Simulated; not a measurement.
# Optical spectrum of BaZrO3, level by level

How far do the settings move the optical read-outs of BaZrO3?

Calculated with an electronic-structure code; DFT, PBE, plane-wave PAW, default files, scalar-relativistic, independent-particle optical response without local fields.

### 1. Starting point

It takes space group Pm-3m (No. 221, cubic). Conventional cell: a = 4.191 Å, b = 4.191 Å, c = 4.191 Å, α = 90.00°, β = 90.00°, γ = 90.00°. Nearest to Ba lie 12 O at 2.96 Å. Zr has 6 O at 2.10 Å nearest. Nearest to O lie 2 Zr at 2.10 Å and 4 Ba at 2.96 Å. Farther neighbours and most contacts between anions are not listed.

### 2. Spectrum

The spectrum is a sum over vertical transitions between filled and empty bands at the fixed density, so many empty bands are needed.

File input.yaml:

```yaml
crystal:
  lattice:
    - [4.19134, 0.0, 0.0]
    - [0.0, 4.19134, 0.0]
    - [0.0, 0.0, 4.19134]
  atoms:
    - { symbol: Ba, position: [0.0, 0.0, 0.0] }
    - { symbol: Zr, position: [0.5, 0.5, 0.5] }
    - { symbol: O, position: [0.5, 0.5, 0.0] }
    - { symbol: O, position: [0.5, 0.0, 0.5] }
    - { symbol: O, position: [0.0, 0.5, 0.5] }
kpoints:
  mp_grid: { grid: [5, 5, 5] }
scf:
  occupations: { method: fixed }
hamiltonian:
  xc: pbe
  pseudopotentials: { kind: paw }
output:
  optics:
    e_range: [0, 25]
    de: 0.05
    sigma: 0.1
    nscf_kmesh: { grid: [6, 6, 6] }
    bands: auto
```

On the command line:

```sh
$ dft run input.yaml --threads 2 --pin off --max-ram 5120MiB --backend cpu --events-out ev --progress --plain --runs-dir out
```

Numbers of over 12 decimals in the logs are rounded to 6 here.

The log of the run:

```text
[...]
Crystal: 5 atoms, lattice volume = 73.631 Å³
Basis set: ecut = 420 eV, 1419 PW (Γ)
Bands: 25, of which v1, the nominal top of the filled ones, is band 20 counted from 1 (19 counted from 0)
[...]
Space group: Pm-3m (ITA 221), of the structure as read, at distance tolerance 4.2e-5 Å
k-points: 10 of 125
[...]
preconditioner: auto → Resta (q_TF=auto, 2.464 Å⁻¹)  ε∞=3.7  [insulator: Δε(μ)=3.333 eV  Ē_g=16.142 eV  n_scr=18 (ndim 8)  ℏωp=26.7 eV  f_vac=0.000  ε∞_Penn≈3.7]
[...]
SCF 1 converged in 10 iterations: F = -11844.669869 eV  dr2 = 7.91e-14
[...]
SCF converged after 10 iterations
Free energy (F): -11844.669869 eV
[...]
Fermi energy:    9.724840 eV
[...]
(head of the table of spectra)
# eps_inf(xx yy zz) = 4.985678 4.985678 4.985678
# eps_inf_bands = all
# eps_inf_summed_bands(xx yy zz) = 4.961827 4.961827 4.961827
# eps_inf_completed(xx yy zz) = 4.985678 4.985678 4.985678
# k_sum = mesh_cells
# eps2_relative_error = 0.0008
# eps_inf_relative_error = 0.0037
# f_sum_n_eff(xx yy zz) = 32.657594 32.657594 32.657594 of n_electrons = 40.000000
# f_sum_n_eff_momentum_only(xx yy zz) = 29.435568 29.435568 29.435568
# n_bands = 89
# n_bands_set_by = photon_energy
# valid_up_to_ev = 42.443046
# evaluated_top_ev = 93.850000
# all_electron_strengths = true
# band_completion = completed
# lanczos_steps = 8
# wanted_up_to_ev = 37.900000
# change_inside_cells = 0.0004 (estimated)
```

It took 49 s on 2 threads of Arm Neoverse V1, shared host; peak memory 0.93 GiB.

Read-outs, printed or worked out from the files:

| Item | Value |
| --- | --- |
| electronic dielectric constant ε∞, mean over x, y and z (by symmetry where fewer were run) | 4.986 |
| absorption onset, first axis (α over 10⁴ cm⁻¹, or the direct gap if that lies higher) | 3.490 eV |
| main peak of Im epsilon, first axis | 6.288 eV |
| photocurrent from vertical transitions in a film 500 nm thick on a perfect mirror (two passes), AM1.5G, no front reflection, all carriers collected | 0.4452 mA/cm² |
| least direct gap on the mesh | 3.435 eV |
| bands summed | 89 |
| spectra valid up to | 42.44 eV |
| program's estimate of the k-sum error in Im epsilon | 0.08 % |
| electrons in the f-sum | 32.66 |

The Im ε, any direction has structure finer than the step of the table below, so its rows give means over 1 eV, whole bins alone (the curve runs from 0 to 25 eV). Peaks (eV: height): 6.3: 9.44, 8.0: 8.03, 9.4: 7.19, 19.0: 4.70.

The Im ε, any direction by photon energy; means over each step:

| photon energy (eV) | Im ε, any direction |
| --- | --- |
| 2 | 0 |
| 3 | 0.0113 |
| 4 | 1.05 |
| 5 | 3.62 |
| 6 | 6.78 |
| 7 | 3.37 |
| 8 | 5.89 |
| 9 | 5.38 |
| 10 | 5.56 |
| 11 | 2.76 |
| 12 | 1.39 |
| 13 | 0.927 |
| 14 | 0.902 |
| 15 | 0.730 |
| 16 | 1.86 |
| 17 | 2.85 |
| 18 | 3.68 |
| 19 | 3.34 |
| 20 | 1.39 |
| 21 | 1.59 |
| 22 | 1.03 |
| 23 | 0.638 |
| 24 | 0.491 |

### 3. Coarser mesh, 2×2×2

A change of the response mesh tests the sum over the zone.

input.yaml: that of step 2 with these lines changed.

```diff
@@ -23,3 +23,3 @@
     sigma: 0.1
-    nscf_kmesh: { grid: [6, 6, 6] }
+    nscf_kmesh: { grid: [2, 2, 2] }
     bands: auto
```

The log of the run:

```text
[...]
Crystal: 5 atoms, lattice volume = 73.631 Å³
Basis set: ecut = 420 eV, 1419 PW (Γ)
Bands: 25, of which v1, the nominal top of the filled ones, is band 20 counted from 1 (19 counted from 0)
[...]
k-points: 10 of 125
[...]
SCF 1 converged in 10 iterations: F = -11844.669869 eV  dr2 = 7.91e-14
[...]
SCF converged after 10 iterations
Free energy (F): -11844.669869 eV
[...]
Fermi energy:    9.724840 eV
[...]
(head of the table of spectra)
# eps_inf(xx yy zz) = 4.989842 4.989842 4.989842
# eps_inf_bands = all
# eps_inf_summed_bands(xx yy zz) = 4.974486 4.974486 4.974486
# eps_inf_completed(xx yy zz) = 4.989842 4.989842 4.989842
# k_sum = mesh_cells
# eps2_relative_error = 0.0099
# eps_inf_relative_error = 0.0039
# f_sum_n_eff(xx yy zz) = 34.130489 34.130489 34.130489 of n_electrons = 40.000000
# f_sum_n_eff_momentum_only(xx yy zz) = 30.349906 30.349906 30.349906
# n_bands = 108
# n_bands_set_by = photon_energy
# valid_up_to_ev = 48.416142
# evaluated_top_ev = 104.900000
# all_electron_strengths = true
# band_completion = completed
# lanczos_steps = 7
# wanted_up_to_ev = 37.900000
# change_inside_cells = 0.0023 (estimated)
```

It took 27 s on 2 threads; peak memory 0.66 GiB; 52 s of CPU time.

Read-outs, printed or worked out from the files:

```
electronic dielectric constant ε∞, mean over x, y and z (by symmetry where fewer were run)                                                          : 4.990
absorption onset, first axis (α over 10⁴ cm⁻¹, or the direct gap if that lies higher)                                                               : 3.481 eV
main peak of Im epsilon, first axis                                                                                                                 : 6.285 eV
photocurrent from vertical transitions in a film 500 nm thick on a perfect mirror (two passes), AM1.5G, no front reflection, all carriers collected : 0.4512 mA/cm²
bands summed                                                                                                                                        : 108
spectra valid up to                                                                                                                                 : 48.42 eV
program's estimate of the k-sum error in Im epsilon                                                                                                 : 0.99 %
electrons in the f-sum                                                                                                                              : 34.13
```

The Im ε has structure finer than the step of the table below, so its rows give means over 0.5 eV, whole bins alone (the curve runs from 0 to 25 eV). Peaks (eV: height): base run 6.30: 9.44, 8.00: 8.03, 9.40: 7.19, 19.00: 4.70; coarser mesh, 2×2×2 6.30: 9.37, 8.00: 7.86, 9.40: 7.20, 19.00: 4.71.

The runs together. Im ε against photon energy; means over each step:

| photon energy (eV) | base run | coarser mesh, 2×2×2 |
| --- | --- | --- |
| 3.0 | 2.2e-5 | 3.2e-5 |
| 3.5 | 0.189 | 0.192 |
| 4.0 | 0.960 | 0.964 |
| 4.5 | 2.32 | 2.31 |
| 5.0 | 3.60 | 3.63 |
| 5.5 | 4.89 | 4.91 |
| 6.0 | 6.70 | 6.69 |
| 6.5 | 6.71 | 6.67 |
| 7.0 | 2.80 | 2.83 |
| 7.5 | 3.69 | 3.72 |
| 8.0 | 7.22 | 7.13 |
| 8.5 | 4.58 | 4.65 |
| 9.0 | 5.02 | 5.06 |
| 9.5 | 6.83 | 6.77 |
| 10.0 | 5.58 | 5.64 |
| 10.5 | 3.97 | 3.94 |
| 11.0 | 2.64 | 2.65 |
| 11.5 | 2.05 | 2.03 |
| 12.0 | 1.27 | 1.29 |
| 12.5 | 1.17 | 1.19 |
| 13.0 | 0.907 | 0.917 |
| 13.5 | 0.777 | 0.771 |
| 14.0 | 0.993 | 0.982 |
| 14.5 | 0.701 | 0.703 |
| 15.0 | 0.663 | 0.672 |
| 15.5 | 1.14 | 1.15 |
| 16.0 | 1.96 | 1.96 |
| 16.5 | 2.36 | 2.36 |
| 17.0 | 2.83 | 2.83 |
| 17.5 | 3.51 | 3.53 |
| 18.0 | 3.58 | 3.59 |
| 18.5 | 3.56 | 3.56 |
| 19.0 | 3.87 | 3.86 |
| 19.5 | 1.93 | 1.94 |
| 20.0 | 1.32 | 1.34 |
| 20.5 | 1.47 | 1.46 |
| 21.0 | 1.74 | 1.74 |
| 21.5 | 1.22 | 1.21 |
| 22.0 | 1.04 | 1.04 |
| 22.5 | 0.759 | 0.765 |
| 23.0 | 0.634 | 0.634 |
| 23.5 | 0.584 | 0.582 |
| 24.0 | 0.450 | 0.459 |
| 24.5 | 0.542 | 0.540 |

ε∞ stays at 4.99, the least direct gap stays at 3.43 eV, the onset goes from 3.49 to 3.48 eV and the main peak hardly moves (6.288 to 6.285 eV), in 55 % of the base run's time.

### 4. Functional r2SCAN

Against step 2, at the same geometry, the functional and the cutoff change.

One rung up from the GGA: a meta-GGA.

This step: DFT, r2SCAN, plane-wave PAW, default files, scalar-relativistic, independent-particle optical response without local fields.

input.yaml: that of step 3 with these lines changed.

```diff
@@ -16,3 +16,3 @@
 hamiltonian:
-  xc: pbe
+  xc: r2scan
   pseudopotentials: { kind: paw }
@@ -23,3 +23,3 @@
     sigma: 0.1
-    nscf_kmesh: { grid: [2, 2, 2] }
+    nscf_kmesh: { grid: [6, 6, 6] }
     bands: auto
```

Total energies of two functionals don't compare. The cutoff isn't typed and follows the default for these files.

The log of the run:

```text
[...]
Crystal: 5 atoms, lattice volume = 73.631 Å³
Basis set: ecut = 500 eV, 1863 PW (Γ), exchange–correlation on 128×128×128 points (64 copies of the dense FFT grid, shifted against one another)
Bands: 25, of which v1, the nominal top of the filled ones, is band 20 counted from 1 (19 counted from 0)
[...]
k-points: 10 of 125
[...]
SCF 1 converged in 9 iterations: F = -11875.418866 eV  dr2 = 3.60e-12
[...]
SCF converged after 9 iterations
Free energy (F): -11875.418866 eV
[...]
Fermi energy:    9.413731 eV
[...]
(head of the table of spectra)
# eps_inf(xx yy zz) = 4.492079 4.492079 4.492079
# eps_inf_bands = all
# eps_inf_summed_bands(xx yy zz) = 4.469075 4.469075 4.469075
# eps_inf_completed(xx yy zz) = 4.492079 4.492079 4.492079
# k_sum = mesh_cells
# eps2_relative_error = 0.0008
# eps_inf_relative_error = 0.0038
# f_sum_n_eff(xx yy zz) = 34.151976 34.151976 34.151976 of n_electrons = 40.000000
# f_sum_n_eff_momentum_only(xx yy zz) = 28.187766 28.187766 28.187766
# n_bands = 89
# n_bands_set_by = photon_energy
# valid_up_to_ev = 44.302194
# evaluated_top_ev = 97.200000
# all_electron_strengths = true
# band_completion = completed
# lanczos_steps = 6
# wanted_up_to_ev = 35.579620
# change_inside_cells = 0.0004 (estimated)
```

The job ended after 64 s (2 threads; peak memory 1.1 GiB; 2.1 min of CPU time).

Numbers from this step:

```
electronic dielectric constant ε∞, mean over x, y and z (by symmetry where fewer were run) : 4.492
absorption onset, first axis (α over 10⁴ cm⁻¹, or the direct gap if that lies higher)      : 4.027 eV
main peak of Im epsilon, first axis                                                        : 6.855 eV
least direct gap on the mesh                                                               : 3.973 eV
bands summed                                                                               : 89
spectra valid up to                                                                        : 44.30 eV
program's estimate of the k-sum error in Im epsilon                                        : 0.08 %
electrons in the f-sum                                                                     : 34.15
```

The Im ε has structure finer than the step of the table below, so its rows give means over 0.5 eV, whole bins alone (the curve runs from 0 to 25 eV). Peaks (eV: height): base run 6.30: 9.44, 8.00: 8.03, 9.40: 7.19, 19.00: 4.70; functional r2SCAN 6.85: 8.54, 8.65: 7.72, 10.00: 6.87, 19.90: 4.82.

The runs together. Table of Im ε by photon energy; means over each step:

| photon energy (eV) | base run | functional r2SCAN |
| --- | --- | --- |
| 3.0 | 2.2e-5 | 0 |
| 3.5 | 0.189 | 0 |
| 4.0 | 0.960 | 0.128 |
| 4.5 | 2.32 | 0.755 |
| 5.0 | 3.60 | 1.95 |
| 5.5 | 4.89 | 3.16 |
| 6.0 | 6.70 | 4.33 |
| 6.5 | 6.71 | 5.58 |
| 7.0 | 2.80 | 6.54 |
| 7.5 | 3.69 | 2.49 |
| 8.0 | 7.22 | 2.67 |
| 8.5 | 4.58 | 6.50 |
| 9.0 | 5.02 | 4.93 |
| 9.5 | 6.83 | 4.35 |
| 10.0 | 5.58 | 6.35 |
| 10.5 | 3.97 | 5.46 |
| 11.0 | 2.64 | 4.14 |
| 11.5 | 2.05 | 2.79 |
| 12.0 | 1.27 | 2.12 |
| 12.5 | 1.17 | 1.53 |
| 13.0 | 0.907 | 0.999 |
| 13.5 | 0.777 | 1.02 |
| 14.0 | 0.993 | 0.710 |
| 14.5 | 0.701 | 0.724 |
| 15.0 | 0.663 | 0.909 |
| 15.5 | 1.14 | 0.697 |
| 16.0 | 1.96 | 0.765 |
| 16.5 | 2.36 | 1.22 |
| 17.0 | 2.83 | 1.98 |
| 17.5 | 3.51 | 2.28 |
| 18.0 | 3.58 | 2.79 |
| 18.5 | 3.56 | 3.63 |
| 19.0 | 3.87 | 3.58 |
| 19.5 | 1.93 | 3.51 |
| 20.0 | 1.32 | 3.75 |
| 20.5 | 1.47 | 1.78 |
| 21.0 | 1.74 | 1.19 |
| 21.5 | 1.22 | 1.21 |
| 22.0 | 1.04 | 1.58 |
| 22.5 | 0.759 | 1.34 |
| 23.0 | 0.634 | 1.11 |
| 23.5 | 0.584 | 0.898 |
| 24.0 | 0.450 | 0.651 |
| 24.5 | 0.542 | 0.650 |

ε∞ goes from 4.99 to 4.49, the least direct gap goes from 3.43 to 3.97 eV, the onset goes from 3.49 to 4.03 eV and the main peak goes from 6.29 to 6.86 eV, at 1.3 times the base run's time.

### 5. Static response on the run's mesh, 4×4×4

A static field by perturbation theory: the induced potential is included, and the Born charges come with it.

This step: DFT, PBE, plane-wave PAW, default files, scalar-relativistic, static field response by perturbation theory with local fields.

input.yaml, the sections that differ from step 4:

```yaml
kpoints:
  mp_grid: { grid: [4, 4, 4] }
hamiltonian:
  xc: pbe
  pseudopotentials: { kind: paw }
dielectric:
  field_mesh: kpoints
# crystal, scf: as in step 4
# output: removed
```

The log of the run:

```text
[...]
Crystal: 5 atoms, lattice volume = 73.631 Å³
Basis set: ecut = 420 eV, 1419 PW (Γ), exchange–correlation on 60×60×60 points (8 copies of the dense FFT grid, shifted against one another)
Bands: 25, of which v1, the nominal top of the filled ones, is band 20 counted from 1 (19 counted from 0)
[...]
k-points: 18 of 64 (irreducible under 8 space group operations, time reversal used)
[...]
SCF 1 converged in 8 iterations: F = -11844.660766 eV  dr2 = 1.80e-11
[...]
DFPT response loops at Γ: preconditioner auto → none (the input reference at scf.mixing.eps_inf says where Resta's filter doesn't serve); β = 0.50; Broyden in place of MSR1
[...]
SCF converged after 8 iterations
Free energy (F): -11844.660766 eV
[...]
Fermi energy:    9.832854 eV
[...]
ε∞ (high-frequency dielectric tensor):
[...]
```

Wall time 6.8 s (2 threads); peak memory 0.44 GiB.

This step gave:

- electronic dielectric constant ε∞, mean over x, y and z (by symmetry where fewer were run): 4.828

ε∞ with local fields:

```
4.83 0.00 0.00
0.00 4.83 0.00
0.00 0.00 4.83
```

Diagonal elements. Born, by row:

| atom | Z*xx (e) | Z*yy (e) | Z*zz (e) |
| --- | --- | --- | --- |
| Ba1 | 2.756 | 2.756 | 2.756 |
| Zr2 | 6.14 | 6.14 | 6.14 |
| O3 | -2.026 | -2.026 | -4.843 |
| O4 | -2.026 | -4.843 | -2.026 |
| O5 | -4.843 | -2.026 | -2.026 |

Mean Born charges are Ba +2.76, Zr +6.14 and O -2.97, against formal valences of +2, +4 and -2. That of Zr exceeds its valence by 53 %, the mark of charge moving along hybridised bonds as the atoms shift.

(Continued in part 2 of 2.)

[Logs are printed without paths, hosts, clocks, repeated set-up lines and the standing remarks that a program may print on its own settings, such as how far it seeks lower states.]

[Hosts, paths, dates, database ids (printed as entryN), source tags and the programs' standing remarks are cut or masked in the printed files.]
